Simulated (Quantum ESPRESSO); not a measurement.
# How volume moves the moments of FeS2 (Marcasite), part 2 of 2

Aim: follow moments and order energies of FeS2 (Marcasite) with volume.

Quantum ESPRESSO 7.5; PBE with U = 4.5 eV on Fe d (ortho-atomic projectors); plane waves with GBRV 1.5 PBE potentials, no spin-orbit coupling.

So far, absolute magnetization (μB): step 2 (volume 0.92, ferro ++) 4.22.

The database entry behind the starting cell differs from later determinations by our own check (an axis about 0.6 % short against later determinations), so it need not match the best structure at ambient conditions.

### 4. Volume 0.92, no spin polarisation

Input file pw.in:

```
&CONTROL
  calculation = 'scf'
  prefix = 'pwscf'
  outdir = './tmp'
  pseudo_dir = './pseudo'
  disk_io = 'nowf'
  tprnfor = .true.
  tstress = .true.
/
&SYSTEM
  ibrav = 0
  celldm(1) = 8
  nat = 6
  ntyp = 2
  ecutwfc = 40
  ecutrho = 280
  nbnd = 38
  occupations = 'smearing'
  smearing = 'fd'
  degauss = 0.00367493
/
&ELECTRONS
  conv_thr = 1.2d-08
  electron_maxstep = 150
  mixing_beta = 0.3
/
ATOMIC_SPECIES
Fe     55.8450 fe_pbe_v1.5.uspp.F.UPF
S      32.0600 s_pbe_v1.4.uspp.F.UPF
CELL_PARAMETERS alat
   1.0200492149504    0.0000000000000    0.0000000000000
   0.0000000000000    1.2383029884201    0.0000000000000
   0.0000000000000    0.0000000000000    0.7742265437808
ATOMIC_POSITIONS crystal
Fe      0.0000000000    0.0000000000    0.0000000000
Fe      0.5000000000    0.5000000000    0.5000000000
S       0.2030000000    0.3750000000    0.0000000000
S       0.2970000000    0.8750000000    0.5000000000
S       0.7970000000    0.6250000000    0.0000000000
S       0.7030000000    0.1250000000    0.5000000000
K_POINTS automatic
6 6 6 0 0 0
HUBBARD {ortho-atomic}
U Fe-3d 4.5000
```

On the command line:

```console
$ OMP_NUM_THREADS=1 mpirun -n 2 pw.x -nk 2 -in pw.in > pw.out
```

The program printed:

```text
     [... lines left out ...]
Program PWSCF v.7.5 starts
     [... lines left out ...]
     number of atoms/cell      =            6
     [... lines left out ...]
     number of electrons       =        56.00
     number of Kohn-Sham states=           38
     kinetic-energy cutoff     =      40.0000  Ry
     charge density cutoff     =     280.0000  Ry
     scf convergence threshold =      1.2E-08
     [... lines left out ...]
      8 Sym. Ops., with inversion, found ( 4 have fractional translation)
     [... lines left out ...]
     number of k points=    64  Fermi-Dirac smearing, width (Ry)=  0.0037
     [... lines left out ...]
     iteration # 14     ecut=    40.00 Ry     beta= 0.30
     [... lines left out ...]
     Tr[ns(  1)] =   6.77355
     [... lines left out ...]
     Tr[ns(  2)] =   6.77355
     [... lines left out ...]
     the Fermi energy is    14.5771 ev
!    total energy              =    -596.72885980 Ry
     estimated scf accuracy    <          5.3E-10 Ry
     smearing contrib. (-TS)   =      -0.00000000 Ry
     [... lines left out ...]
     convergence has been achieved in  14 iterations
     [... lines left out ...]
     Total force =     0.081650     Total SCF correction =     0.000007
     [... lines left out ...]
          total   stress  (Ry/bohr**3)                   (kbar)     P=      236.55
     [... lines left out ...]
```

It took 49 s on 2 MPI ranks of Intel Xeon 6975P-C (Granite Rapids), shared host; peak memory 0.29 GiB; 98 s of CPU time.

Numbers from this step:

```
smearing term TS : 3.35e-8 eV
pressure         : 23.65 GPa
final state      : non-magnetic (no spin polarisation)
```

### 5. Volume 1.08, ferro ++

Edit pw.in of step 4 so:

```diff
@@ -16,3 +16,3 @@
   ecutrho = 280
-  nbnd = 38
+  nbnd = 42
   occupations = 'smearing'
@@ -20,2 +20,5 @@
   degauss = 0.00367493
+  nspin = 2
+  starting_magnetization(1) = 0.25
+  starting_magnetization(2) = 0
 /
@@ -30,5 +33,5 @@
 CELL_PARAMETERS alat
-   1.0200492149504    0.0000000000000    0.0000000000000
-   0.0000000000000    1.2383029884201    0.0000000000000
-   0.0000000000000    0.0000000000000    0.7742265437808
+   1.0760516109000    0.0000000000000    0.0000000000000
+   0.0000000000000    1.3062878789965    0.0000000000000
+   0.0000000000000    0.0000000000000    0.8167328668311
 ATOMIC_POSITIONS crystal
```

The program printed:

```text
     [... lines left out ...]
Program PWSCF v.7.5 starts
     [... lines left out ...]
     number of atoms/cell      =            6
     [... lines left out ...]
     number of electrons       =        56.00
     number of Kohn-Sham states=           42
     kinetic-energy cutoff     =      40.0000  Ry
     charge density cutoff     =     280.0000  Ry
     scf convergence threshold =      1.2E-08
     [... lines left out ...]
      8 Sym. Ops., with inversion, found ( 4 have fractional translation)
     [... lines left out ...]
     number of k points=    64  Fermi-Dirac smearing, width (Ry)=  0.0037
     [... lines left out ...]
     iteration # 22     ecut=    40.00 Ry     beta= 0.30
     [... lines left out ...]
     Magnetic moment per site  (integrated on atomic sphere of radius R)
     atom   1 (R=0.221)  charge= 13.9176  magn=  3.1235
     atom   2 (R=0.221)  charge= 13.9176  magn=  3.1235
     atom   3 (R=0.221)  charge=  3.7665  magn= -0.0064
     atom   4 (R=0.221)  charge=  3.7665  magn= -0.0064
     atom   5 (R=0.221)  charge=  3.7665  magn= -0.0064
     atom   6 (R=0.221)  charge=  3.7665  magn= -0.0064
     [... lines left out ...]
     Tr[ns(  1)] (up, down, total) =   4.78532  1.50779  6.29311
     [... lines left out ...]
     Tr[ns(  2)] (up, down, total) =   4.78532  1.50779  6.29311
     [... lines left out ...]
     the Fermi energy is    12.1289 ev
!    total energy              =    -596.74323400 Ry
     estimated scf accuracy    <          7.2E-09 Ry
     smearing contrib. (-TS)   =      -0.00113200 Ry
     [... lines left out ...]
     total magnetization       =     6.58 Bohr mag/cell
     absolute magnetization    =     6.95 Bohr mag/cell
     convergence has been achieved in  22 iterations
     [... lines left out ...]
     Total force =     0.139545     Total SCF correction =     0.000007
     [... lines left out ...]
          total   stress  (Ry/bohr**3)                   (kbar)     P=      237.86
     [... lines left out ...]
```

Elapsed: 2.8 min, on 2 MPI ranks; peak memory 0.52 GiB; 5.6 min of CPU time.

Numbers from this step:

* smearing term TS: 0.01540 eV
* pressure: 23.79 GPa
* magnetization: 6.577 μB
* absolute magnetization: 6.949 μB
* final state: ferromagnetic
* largest moment: 3.124 μB

### 6. All points

The runs not shown differ from these in the moved quantity alone.

States, by row:

```csv
volume,ferro ++,antiferro +-,no spin polarisation
0.92,ferromagnetic,-,non-magnetic
0.96,ferromagnetic,-,non-magnetic
1,-,antiferromagnetic,non-magnetic
1.04,ferromagnetic,antiferromagnetic,non-magnetic
1.08,ferromagnetic,antiferromagnetic,non-magnetic
```

Table of largest site moment by volume:

```
volume (factor)  ferro ++ (μB)  antiferro +- (μB)
         0.9200           1.84                  -
         0.9600           1.99                  -
         1.0000              -               2.85
         1.0400           3.01               3.01
         1.0800           3.12               3.11
```

The energy less that of the parallel start by volume; values in meV a seeded atom:

```
volume (factor)  antiferro +-  no spin polarisation
         0.9200             -                  -811
         0.9600             -                  -635
         1.0000             -                     -
         1.0400          -218                  -532
         1.0800          -199                  -266
```

Table of energy over the lowest by volume; values in meV an atom:

```csv
volume (factor),ferro ++,antiferro +-,no spin polarisation
0.9200,392,-,121
0.9600,268,-,56.7
1.0000,-,207,18.3
1.0400,178,106,0.750
1.0800,88.7,22.3,0
```

### 7. Outcome

| Item | Value |
| --- | --- |
| moment, parallel start | 1.84 to 3.12 μB |
| states met from these starts | antiferromagnetic and ferromagnetic |

The moment of the parallel start goes from 1.84 μB at 0.92 to 3.12 μB at 1.08. One step is far larger than the others, the mark of a change of state: under a U it can be a change of orbital filling. The net moment of the cell goes from 3.67 to 6.58 μB. The radius of the spheres follows the nearest distance, so part of the change of the site moments is the spheres'. At 0.92, 0.96, 1.04 and 1.08 the parallel state lies above the spinless run. The largest moment of the start antiferro +- lies between 2.85 and 3.11 μB. Dashes mark runs that did not finish or were not started for lack of time. The start antiferro +- lies under the parallel one at every finished point, by 199 to 218 meV a seeded atom.

[Logs and program files are shortened in this print: banners, set-up blocks, solver, clock and traceback lines can be left out without a mark of their own.]

[Logs are printed without paths, hosts, clocks, repeated set-up lines and the standing remarks that a program may print on its own settings, such as how far it seeks lower states.]

[Hosts, paths, dates, database ids (printed as entryN), source tags and the programs' standing remarks are cut or masked in the printed files.]

[Where a cell is said to come from a database of computed structures, the database is the Materials Project.]
